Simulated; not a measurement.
# Magnetic state of CeCl3 from several starts, part 2 of 4

A self-consistent run ends on one state, which hangs on the start. Several orders of CeCl3 are therefore started and their energies compared.

Plane-wave spin-polarised DFT; first run at PBE with U = 6 eV on Ce f; each input names its own settings.

So far, largest site moment (μB): step 2 (start 1: ferro ++) 0.981.

In doubt: a part-filled 4f shell, where there is one, can sit in one of many states, so energies may not be the lowest and differences between runs may mislead.

**3. Order 2, typed as antiferro q=(0,1/2,0) +−−+**

Level of this step: PBE with U = 6 eV on Ce f; plane-wave spin-polarised DFT, collinear, default PAW files, self-consistent single point.

Wavevectors q are in fractions of the reciprocal vectors of the first cell as typed.

Now an order with opposed moments, at the same cutoff and smearing.

The shells start from the occupation matrices of the lowest run so far, in the hope that the orders share one orbital state.

This order needs a doubled cell of 16 atoms.

File input.yaml:

```yaml
crystal:
  lattice:
    - [7.5045306358, 0.0, 0.0]
    - [-7.5045306358, 12.9982283482, 0.0]
    - [0.0, 0.0, 4.29801741]
  atoms:
    - { symbol: Ce, position: [0.66666667, 0.166666665, 0.75], spin: 1.0 }
    - { symbol: Ce, position: [0.66666667, 0.666666665, 0.75], spin: -1.0 }
    - { symbol: Ce, position: [0.33333333, 0.333333335, 0.25], spin: -1.0 }
    - { symbol: Ce, position: [0.33333333, 0.833333335, 0.25], spin: 1.0 }
    - { symbol: Cl, position: [0.91462045, 0.305642615, 0.25] }
    - { symbol: Cl, position: [0.91462045, 0.805642615, 0.25] }
    - { symbol: Cl, position: [0.08537955, 0.194357385, 0.75] }
    - { symbol: Cl, position: [0.08537955, 0.694357385, 0.75] }
    - { symbol: Cl, position: [0.61128523, 0.34833239, 0.75] }
    - { symbol: Cl, position: [0.61128523, 0.84833239, 0.75] }
    - { symbol: Cl, position: [0.38871477, 0.15166761, 0.25] }
    - { symbol: Cl, position: [0.38871477, 0.65166761, 0.25] }
    - { symbol: Cl, position: [0.30333522, 0.457310225, 0.75] }
    - { symbol: Cl, position: [0.30333522, 0.957310225, 0.75] }
    - { symbol: Cl, position: [0.69666478, 0.042689775, 0.25] }
    - { symbol: Cl, position: [0.69666478, 0.542689775, 0.25] }
magnetization:
  spin_polarized: true
kpoints:
  mp_grid: { grid: [4, 2, 6] }
hamiltonian:
  xc: pbe
  hubbard:
    occupation_matrices:
      a0_more:
        matrix:
          - [0.5541, 0.0, 0.0, 0.0, 0.0, -0.1898, 0.4563]
          - [0.0, 0.0099, 0.0, -0.0001, 0.0003, 0.0, 0.0]
          - [0.0, 0.0, 0.0099, 0.0003, 0.0001, 0.0, 0.0]
          - [0.0, -0.0001, 0.0003, 0.0081, 0.0, 0.0, 0.0]
          - [0.0, 0.0003, 0.0001, 0.0, 0.0081, 0.0, 0.0]
          - [-0.1898, 0.0, 0.0, 0.0, 0.0, 0.0742, -0.1555]
          - [0.4563, 0.0, 0.0, 0.0, 0.0, -0.1555, 0.3832]
      a0_less:
        matrix:
          - [0.0037, 0.0, 0.0, 0.0, 0.0, 0.0001, -0.0002]
          - [0.0, 0.0093, 0.0, 0.0, 0.0, 0.0, 0.0]
          - [0.0, 0.0, 0.0093, 0.0, 0.0, 0.0, 0.0]
          - [0.0, 0.0, 0.0, 0.0074, 0.0, 0.0, 0.0]
          - [0.0, 0.0, 0.0, 0.0, 0.0074, 0.0, 0.0]
          - [0.0001, 0.0, 0.0, 0.0, 0.0, 0.0081, 0.002]
          - [-0.0002, 0.0, 0.0, 0.0, 0.0, 0.002, 0.004]
      a1_more:
        matrix:
          - [0.5541, 0.0, 0.0, 0.0, 0.0, 0.1898, -0.4563]
          - [0.0, 0.0099, 0.0, 0.0001, -0.0003, 0.0, 0.0]
          - [0.0, 0.0, 0.0099, -0.0003, -0.0001, 0.0, 0.0]
          - [0.0, 0.0001, -0.0003, 0.0081, 0.0, 0.0, 0.0]
          - [0.0, -0.0003, -0.0001, 0.0, 0.0081, 0.0, 0.0]
          - [0.1898, 0.0, 0.0, 0.0, 0.0, 0.0742, -0.1555]
          - [-0.4563, 0.0, 0.0, 0.0, 0.0, -0.1555, 0.3832]
      a1_less:
        matrix:
          - [0.0037, 0.0, 0.0, 0.0, 0.0, -0.0001, 0.0002]
          - [0.0, 0.0093, 0.0, 0.0, 0.0, 0.0, 0.0]
          - [0.0, 0.0, 0.0093, 0.0, 0.0, 0.0, 0.0]
          - [0.0, 0.0, 0.0, 0.0074, 0.0, 0.0, 0.0]
          - [0.0, 0.0, 0.0, 0.0, 0.0074, 0.0, 0.0]
          - [-0.0001, 0.0, 0.0, 0.0, 0.0, 0.0081, 0.002]
          - [0.0002, 0.0, 0.0, 0.0, 0.0, 0.002, 0.004]
    sites:
      - { site: 0, l: f, u_eff: 6.0, starting_ns: [{ spin: up, occupation_matrix: a0_more }, { spin: down, occupation_matrix: a0_less }] }
      - { site: 1, l: f, u_eff: 6.0, starting_ns: [{ spin: up, occupation_matrix: a0_less }, { spin: down, occupation_matrix: a0_more }] }
      - { site: 2, l: f, u_eff: 6.0, starting_ns: [{ spin: up, occupation_matrix: a1_less }, { spin: down, occupation_matrix: a1_more }] }
      - { site: 3, l: f, u_eff: 6.0, starting_ns: [{ spin: up, occupation_matrix: a1_more }, { spin: down, occupation_matrix: a1_less }] }
scf:
  occupations: { method: fermi_dirac, width: 0.1 }
  lower_state_search: "off"
checkpoint:
  write: ground.run
  compress: false
  write_wavefunctions: false
  write_every: 100000
output:
  write_density: true
  write_potential: true
  elf: true
  volumetric_format: npy
```

Launch:

```bash
$ dft run input.yaml --threads 4 --pin off --max-ram 8192MiB --backend cpu --events-out ev --progress --plain --runs-dir out
```

Numbers of over 12 decimals in the logs are rounded to 6 here.

The log of the run:

```text
Warning: crystal.symmetry: narrowed to the stabiliser of the occupation matrices — unitary ops 4 → 2, anti-unitary 4 → 2; lowered by the specified shells (site 0, l: f), (site 1, l: f), (site 2, l: f), (site 3, l: f); largest admitted image defect 5.6e-16, smallest excluded 9.1e-1 — at a splitting's scale: the group the occupation matrices' own texture admits
[...]
band count auto-derived: 102, from the close of a first SCF at 84 (N_el = 132.0; filled up to band 66; 84 by the electrons, moments and atoms)
[...]
Crystal: 16 atoms, lattice volume = 419.253 Å³
Basis set: ecut = 420 eV, 8157 PW (Γ)
Bands: 84, of which v1, the nominal top of the filled ones, is band 66 counted from 1 (65 counted from 0)
Symmetry: 2 space group operations
k-points: 24 of 48 (time reversal used)
[...]
Starting moments: Σ|m| = 4 μB on 4 of 16 sites
[...]
SCF iter   1: F=—  HF=-39293.968487 eV  |F-HF|=—  |Δ(HF+E_count)|=         —  Δρ=4.83e-2 (↑4.83e-2 ↓4.83e-2)  dr2=1.66e1  dr2_m=2.49e0  M=0.000 μB ∫|m|=4.223 μB  β_m=1.00  ethr=3.10e-3  ⟨swp⟩=5.6  Hψ=8419  notcnv=0
[...]
SCF iter   6: F=—  HF=-39290.559144 eV  |F-HF|=—  |Δ(HF+E_count)|=   4.45e-2  Δρ=4.65e-4 (↑4.65e-4 ↓4.65e-4)  dr2=3.41e-3  dr2_m=4.24e-6  M=0.000 μB ∫|m|=4.291 μB  β_m=0.30  ethr=1.70e-5  ⟨swp⟩=4.9  Hψ=4983  notcnv=0  defer=43
[...]
spin-set hold released at iteration 6 (site moments contracting): the magnetisation degrees of freedom join the quasi-Newton model from the next iteration; the mixer history was flushed
SCF iter   7: F=—  HF=-39290.578341 eV  |F-HF|=—  |Δ(HF+E_count)|=   1.92e-2  Δρ=3.10e-4 (↑3.10e-4 ↓3.10e-4)  dr2=1.38e-3  dr2_m=1.11e-6  M=0.000 μB ∫|m|=4.291 μB  β_m=0.65  ethr=2.58e-6  ⟨swp⟩=2.9  Hψ=3683  notcnv=0  defer=40
[...]
SCF iter  11: F=-39290.598156 eV  HF=-39290.598156 eV  |F-HF|=9.38e-8  |Δ(HF+E_count)|=   4.07e-7  Δρ=1.81e-6 (↑1.81e-6 ↓1.81e-6)  dr2=2.97e-8  dr2_m=6.54e-9  M=0.000 μB ∫|m|=4.288 μB  ethr=7.58e-11  ⟨swp⟩=17.7  Hψ=14050  notcnv=0
SCF 1, on 84 bands, converged in 11 iterations: F = -39290.598156 eV; the run's SCF on all bands comes behind
[...]
The result of the SCF on 84 bands, without forces or a stress, told ahead of the SCF on all bands, whose result is the run's:
SCF converged after 11 iterations
Magnetization: 0.0000 μB (66.0000 up, 66.0000 down)
Absolute magnetization: 4.2122 μB (∫|ρ↑−ρ↓|, with the PAW one-centre terms)
[...]
Per-site moments (μB) at R_I (Å): [(0.981086, 1.206188), (-0.981086, 1.206188), (-0.981086, 1.206188), (0.981086, 1.206188), (-0.00124947, 1.206188), (0.00124947, 1.206188), (0.00124947, 1.206188), (-0.00124947, 1.206188), (0.00138065, 1.206188), (-0.00138065, 1.206188), (-0.00138065, 1.206188), (0.00138065, 1.206188), (0.00510714, 1.206188), (-0.00510714, 1.206188), (-0.00510714, 1.206188), (0.00510714, 1.206188)]
Free energy (F): -39290.598156 eV
[...]
Internal energy: -39290.598156 eV  (E = F + TS)
E sigma→0 (E₀):  -39290.598156 eV
Fermi energy:    6.709283 eV
[...]
--- Specified on-site occupations, and those of the state reported ---
  electrons in the specified blocks: 4.3868 specified, 4.3909 found
  site 0 (l=f) ↑: largest change of an orbital's occupation 0.0011; electrons 1.0475 specified, 1.0486 found; spectral distance 0.0011
[...]
site 1 (l=f) ↓: largest change of an orbital's occupation 0.0011; electrons 1.0475 specified, 1.0486 found; spectral distance 0.0011
[...]
--- Band table (eV; the first three rows and the last of 48) ---
  k-point 0 ↑: bands = [... 62 lower, 4.3436, 4.4053, 4.4053, 4.4314, 8.8432, 9.0243, 9.2023, 9.2084, ... 14 higher]
  k-point 1 ↑: bands = [... 62 lower, 4.1414, 4.2625, 4.2629, 4.2996, 8.9871, 9.1490, 9.1974, 9.2116, ... 14 higher]
  k-point 2 ↑: bands = [... 62 lower, 4.0855, 4.0858, 4.1047, 4.3215, 9.2639, 9.3032, 9.3095, 9.3312, ... 14 higher]
  k-point 23 ↓: bands = [... 62 lower, 4.1321, 4.1321, 4.1376, 4.1376, 9.3283, 9.3283, 9.3391, 9.3391, ... 14 higher]
Bands: 102, of which v1, the nominal top of the filled ones, is band 66 counted from 1 (65 counted from 0)
[...]
Starting moments: Σ|m| = 4 μB on 4 of 16 sites; this step starts from the density that it was given
iter 1 solved again at ethr=1.23e-7 eV; its pass at ethr=3.10e-3 eV (dr2=1.62e-4 eV) is discarded
SCF iter   1: F=—  HF=-39290.598156 eV  |F-HF|=—  |Δ(HF+E_count)|=         —  Δρ=1.81e-6 (↑1.81e-6 ↓1.81e-6)  dr2=3.08e-8  dr2_m=6.44e-9  M=0.000 μB ∫|m|=4.288 μB  β_m=0.30  ethr=1.23e-7  ⟨swp⟩=4.5  Hψ=17705  notcnv=0
eigensolver tolerance schedule: the retry pair's looser diagonalisation over-reported the residual by 5273.13 of it (diagonalisation noise at 0.26 of the residual, at the tolerance the schedule requests for it); recorded, not acted on — ethr = c·dr2/N_el stays at c = 1.0e-1
[...]
SCF iter   2: F=-39290.598156 eV  HF=-39290.598156 eV  |F-HF|=6.72e-8  |Δ(HF+E_count)|=   2.65e-7  Δρ=1.48e-6 (↑1.48e-6 ↓1.48e-6)  dr2=1.96e-8  dr2_m=4.29e-9  M=0.000 μB ∫|m|=4.288 μB  ethr=2.33e-11  ⟨swp⟩=7.2  Hψ=8847  notcnv=0
SCF 2 converged in 2 iterations: F = -39290.598156 eV  dr2 = 1.96e-8
SCF converged after 13 iterations (11 of them on 84 bands)
Magnetization: 0.0000 μB (66.0000 up, 66.0000 down)
Absolute magnetization: 4.2122 μB (∫|ρ↑−ρ↓|, with the PAW one-centre terms)
[...]
Per-site moments (μB) at R_I (Å): [(0.981087, 1.206188), (-0.981087, 1.206188), (-0.981087, 1.206188), (0.981087, 1.206188), (-0.00124955, 1.206188), (0.00124955, 1.206188), (0.00124955, 1.206188), (-0.00124955, 1.206188), (0.0013808, 1.206188), (-0.0013808, 1.206188), (-0.0013808, 1.206188), (0.0013808, 1.206188), (0.00510786, 1.206188), (-0.00510786, 1.206188), (-0.00510786, 1.206188), (0.00510786, 1.206188)]
Free energy (F): -39290.598156 eV
[...]
Internal energy: -39290.598156 eV  (E = F + TS)
E sigma→0 (E₀):  -39290.598156 eV
Fermi energy:    6.709215 eV
[...]
--- Specified on-site occupations, and those of the state reported ---
  electrons in the specified blocks: 4.3868 specified, 4.3909 found
[...]
--- Band table (eV; the first three rows and the last of 48) ---
  k-point 0 ↑: bands = [... 62 lower, 4.3436, 4.4053, 4.4053, 4.4314, 8.8432, 9.0243, 9.2022, 9.2083, ... 32 higher]
  k-point 1 ↑: bands = [... 62 lower, 4.1414, 4.2625, 4.2629, 4.2996, 8.9870, 9.1490, 9.1973, 9.2116, ... 32 higher]
  k-point 2 ↑: bands = [... 62 lower, 4.0855, 4.0858, 4.1047, 4.3215, 9.2639, 9.3032, 9.3094, 9.3312, ... 32 higher]
  k-point 23 ↓: bands = [... 62 lower, 4.1321, 4.1321, 4.1376, 4.1376, 9.3283, 9.3283, 9.3391, 9.3391, ... 32 higher]
Occupation matrices written to <dir>
```

It took 100 s on 4 threads of AMD EPYC 7R43, shared host; peak memory 2.1 GiB.

Site moment by atom:

```tsv
atom	site moment (μB)
Ce1	0.981
Ce2	-0.981
Ce3	-0.981
Ce4	0.981
Cl5	-0.001
Cl6	0.001
Cl7	0.001
Cl8	-0.001
Cl9	0.001
Cl10	-0.001
Cl11	-0.001
Cl12	0.001
Cl13	0.005
Cl14	-0.005
Cl15	-0.005
Cl16	0.005
```

The run ends antiferromagnetic, with moments up to 0.981 μB.

**4. Run 3 (antiferro q=(0,1/2,0) +−+−)**

A self-consistent run from these starting moments shows which magnetic state they lead to.

The shells start from the occupation matrices of the lowest run so far, in the hope that the orders share one orbital state.

The cell is doubled to 16 atoms to hold this order.

input.yaml, as its differences from that of step 3:

```diff
@@ -8,4 +8,4 @@
     - { symbol: Ce, position: [0.66666667, 0.666666665, 0.75], spin: -1.0 }
-    - { symbol: Ce, position: [0.33333333, 0.333333335, 0.25], spin: -1.0 }
-    - { symbol: Ce, position: [0.33333333, 0.833333335, 0.25], spin: 1.0 }
+    - { symbol: Ce, position: [0.33333333, 0.333333335, 0.25], spin: 1.0 }
+    - { symbol: Ce, position: [0.33333333, 0.833333335, 0.25], spin: -1.0 }
     - { symbol: Cl, position: [0.91462045, 0.305642615, 0.25] }
@@ -69,4 +69,4 @@
       - { site: 1, l: f, u_eff: 6.0, starting_ns: [{ spin: up, occupation_matrix: a0_less }, { spin: down, occupation_matrix: a0_more }] }
-      - { site: 2, l: f, u_eff: 6.0, starting_ns: [{ spin: up, occupation_matrix: a1_less }, { spin: down, occupation_matrix: a1_more }] }
-      - { site: 3, l: f, u_eff: 6.0, starting_ns: [{ spin: up, occupation_matrix: a1_more }, { spin: down, occupation_matrix: a1_less }] }
+      - { site: 2, l: f, u_eff: 6.0, starting_ns: [{ spin: up, occupation_matrix: a1_more }, { spin: down, occupation_matrix: a1_less }] }
+      - { site: 3, l: f, u_eff: 6.0, starting_ns: [{ spin: up, occupation_matrix: a1_less }, { spin: down, occupation_matrix: a1_more }] }
 scf:
@@ -79,6 +79 @@
   write_every: 100000
-output:
-  write_density: true
-  write_potential: true
-  elf: true
-  volumetric_format: npy
```

The log of the run:

```text
[...]
Crystal: 16 atoms, lattice volume = 419.253 Å³
Basis set: ecut = 420 eV, 8157 PW (Γ)
Bands: 84, of which v1, the nominal top of the filled ones, is band 66 counted from 1 (65 counted from 0)
Symmetry: 2 space group operations
k-points: 24 of 48 (time reversal used)
[...]
Starting moments: Σ|m| = 4 μB on 4 of 16 sites
[...]
k-point 0 ↑: bands = [... 62 lower, 4.3440, 4.4052, 4.4053, 4.4314, 8.8297, 9.0273, 9.1964, 9.2334, ... 32 higher]
  k-point 1 ↑: bands = [... 62 lower, 4.1416, 4.2625, 4.2629, 4.2996, 8.9742, 9.1388, 9.1993, 9.2741, ... 32 higher]
  k-point 2 ↑: bands = [... 62 lower, 4.0855, 4.0858, 4.1046, 4.3215, 9.2534, 9.3017, 9.3168, 9.3231, ... 32 higher]
  k-point 23 ↓: bands = [... 62 lower, 4.1332, 4.1332, 4.1366, 4.1366, 9.3175, 9.3175, 9.3440, 9.3440, ... 32 higher]
Occupation matrices written to <dir>
[key lines of the parts left out:]
SCF converged after 13 iterations (11 of them on 84 bands)
Magnetization: 0.0000 μB (66.0000 up, 66.0000 down)
Free energy (F): -39290.598185 eV
Fermi energy:    6.706001 eV
```

Wall time 1.7 min (4 threads); peak memory 2.1 GiB; 6.4 min of CPU time.

Site moment by atom:

```tsv
atom	site moment (μB)
Ce1	0.981
Ce2	-0.981
Ce3	0.981
Ce4	-0.981
Cl5	-0.005
Cl6	0.005
Cl7	-0.005
Cl8	0.005
Cl9	-0.005
Cl10	0.005
Cl11	-0.005
Cl12	0.005
Cl13	-0.001
Cl14	0.001
Cl15	-0.001
Cl16	0.001
```

The run ends antiferromagnetic, with moments up to 0.981 μB.

**5. Start 4: antiferro +−**

To compare like with like, the orbital state of the lowest run so far is carried over.

File input.yaml:

```yaml
crystal:
  lattice:
    - [7.5045306358, 0.0, 0.0]
    - [-3.7522653179, 6.4991141741, 0.0]
    - [0.0, 0.0, 4.29801741]
  atoms:
    - { symbol: Ce, position: [0.66666667, 0.33333333, 0.75], spin: 1.0 }
    - { symbol: Ce, position: [0.33333333, 0.66666667, 0.25], spin: -1.0 }
    - { symbol: Cl, position: [0.91462045, 0.61128523, 0.25] }
    - { symbol: Cl, position: [0.08537955, 0.38871477, 0.75] }
    - { symbol: Cl, position: [0.61128523, 0.69666478, 0.75] }
    - { symbol: Cl, position: [0.38871477, 0.30333522, 0.25] }
    - { symbol: Cl, position: [0.30333522, 0.91462045, 0.75] }
    - { symbol: Cl, position: [0.69666478, 0.08537955, 0.25] }
magnetization:
  spin_polarized: true
kpoints:
  mp_grid: { grid: [4, 4, 6] }
hamiltonian:
  xc: pbe
  hubbard:
    occupation_matrices:
      a0_more:
        matrix:
          - [0.5541, 0.0, 0.0, 0.0, 0.0, -0.1898, 0.4563]
          - [0.0, 0.0099, 0.0, -0.0001, 0.0003, 0.0, 0.0]
          - [0.0, 0.0, 0.0099, 0.0003, 0.0001, 0.0, 0.0]
          - [0.0, -0.0001, 0.0003, 0.0081, 0.0, 0.0, 0.0]
          - [0.0, 0.0003, 0.0001, 0.0, 0.0081, 0.0, 0.0]
          - [-0.1898, 0.0, 0.0, 0.0, 0.0, 0.0742, -0.1555]
          - [0.4563, 0.0, 0.0, 0.0, 0.0, -0.1555, 0.3832]
      a0_less:
        matrix:
          - [0.0037, 0.0, 0.0, 0.0, 0.0, 0.0001, -0.0002]
          - [0.0, 0.0093, 0.0, 0.0, 0.0, 0.0, 0.0]
          - [0.0, 0.0, 0.0093, 0.0, 0.0, 0.0, 0.0]
          - [0.0, 0.0, 0.0, 0.0074, 0.0, 0.0, 0.0]
          - [0.0, 0.0, 0.0, 0.0, 0.0074, 0.0, 0.0]
          - [0.0001, 0.0, 0.0, 0.0, 0.0, 0.0081, 0.002]
          - [-0.0002, 0.0, 0.0, 0.0, 0.0, 0.002, 0.004]
      a1_more:
        matrix:
          - [0.5541, 0.0, 0.0, 0.0, 0.0, 0.1898, -0.4563]
          - [0.0, 0.0099, 0.0, 0.0001, -0.0003, 0.0, 0.0]
          - [0.0, 0.0, 0.0099, -0.0003, -0.0001, 0.0, 0.0]
          - [0.0, 0.0001, -0.0003, 0.0081, 0.0, 0.0, 0.0]
          - [0.0, -0.0003, -0.0001, 0.0, 0.0081, 0.0, 0.0]
          - [0.1898, 0.0, 0.0, 0.0, 0.0, 0.0742, -0.1555]
          - [-0.4563, 0.0, 0.0, 0.0, 0.0, -0.1555, 0.3832]
      a1_less:
        matrix:
          - [0.0037, 0.0, 0.0, 0.0, 0.0, -0.0001, 0.0002]
          - [0.0, 0.0093, 0.0, 0.0, 0.0, 0.0, 0.0]
          - [0.0, 0.0, 0.0093, 0.0, 0.0, 0.0, 0.0]
          - [0.0, 0.0, 0.0, 0.0074, 0.0, 0.0, 0.0]
          - [0.0, 0.0, 0.0, 0.0, 0.0074, 0.0, 0.0]
          - [-0.0001, 0.0, 0.0, 0.0, 0.0, 0.0081, 0.002]
          - [0.0002, 0.0, 0.0, 0.0, 0.0, 0.002, 0.004]
    sites:
      - { site: 0, l: f, u_eff: 6.0, starting_ns: [{ spin: up, occupation_matrix: a0_more }, { spin: down, occupation_matrix: a0_less }] }
      - { site: 1, l: f, u_eff: 6.0, starting_ns: [{ spin: up, occupation_matrix: a1_less }, { spin: down, occupation_matrix: a1_more }] }
scf:
  occupations: { method: fermi_dirac, width: 0.1 }
  lower_state_search: "off"
checkpoint:
  write: ground.run
  compress: false
  write_wavefunctions: false
  write_every: 100000
```

The log of the run:

```text
[...]
Crystal: 8 atoms, lattice volume = 209.626 Å³
Basis set: ecut = 420 eV, 4071 PW (Γ)
Bands: 42, of which v1, the nominal top of the filled ones, is band 33 counted from 1 (32 counted from 0)
Symmetry: 3 space group operations
k-points: 20 of 96 (time reversal used)
[...]
Starting moments: Σ|m| = 2 μB on 2 of 8 sites
[...]
k-point 0 ↑: bands = [... 29 lower, 3.9629, 4.3434, 4.4052, 4.4052, 8.8492, 9.2115, 9.2115, 9.3326, ... 15 higher]
  k-point 1 ↑: bands = [... 29 lower, 3.9266, 3.9785, 4.2625, 4.2629, 8.9955, 9.2009, 9.2282, 9.3536, ... 15 higher]
  k-point 2 ↑: bands = [... 29 lower, 3.7555, 3.7748, 4.0855, 4.0858, 9.2694, 9.3189, 9.3390, 9.5036, ... 15 higher]
  k-point 19 ↓: bands = [... 29 lower, 3.8840, 4.0755, 4.2362, 4.2864, 9.1968, 9.2628, 9.3097, 9.3587, ... 15 higher]
Occupation matrices written to <dir>
[key lines of the parts left out:]
SCF converged after 13 iterations (11 of them on 42 bands)
Magnetization: 0.0000 μB (33.0000 up, 33.0000 down)
Free energy (F): -19645.299059 eV
Fermi energy:    6.711777 eV
```

Run time: 41 s. Hardware: 4 threads; peak memory 0.78 GiB.

The run ends antiferromagnetic, with moments up to 0.981 μB.

(Part 2 of 4 ends here.)

[Logs and program files are shortened in this print: banners, set-up blocks, solver, clock and traceback lines can be left out without a mark of their own.]

[Logs are printed without paths, hosts, clocks, repeated set-up lines and the standing remarks that a program may print on its own settings, such as how far it seeks lower states.]

[Hosts, paths, dates, database ids (printed as entryN), source tags and the programs' standing remarks are cut or masked in the printed files.]

[Where a cell is said to come from a database of computed structures, the database is the Materials Project.]
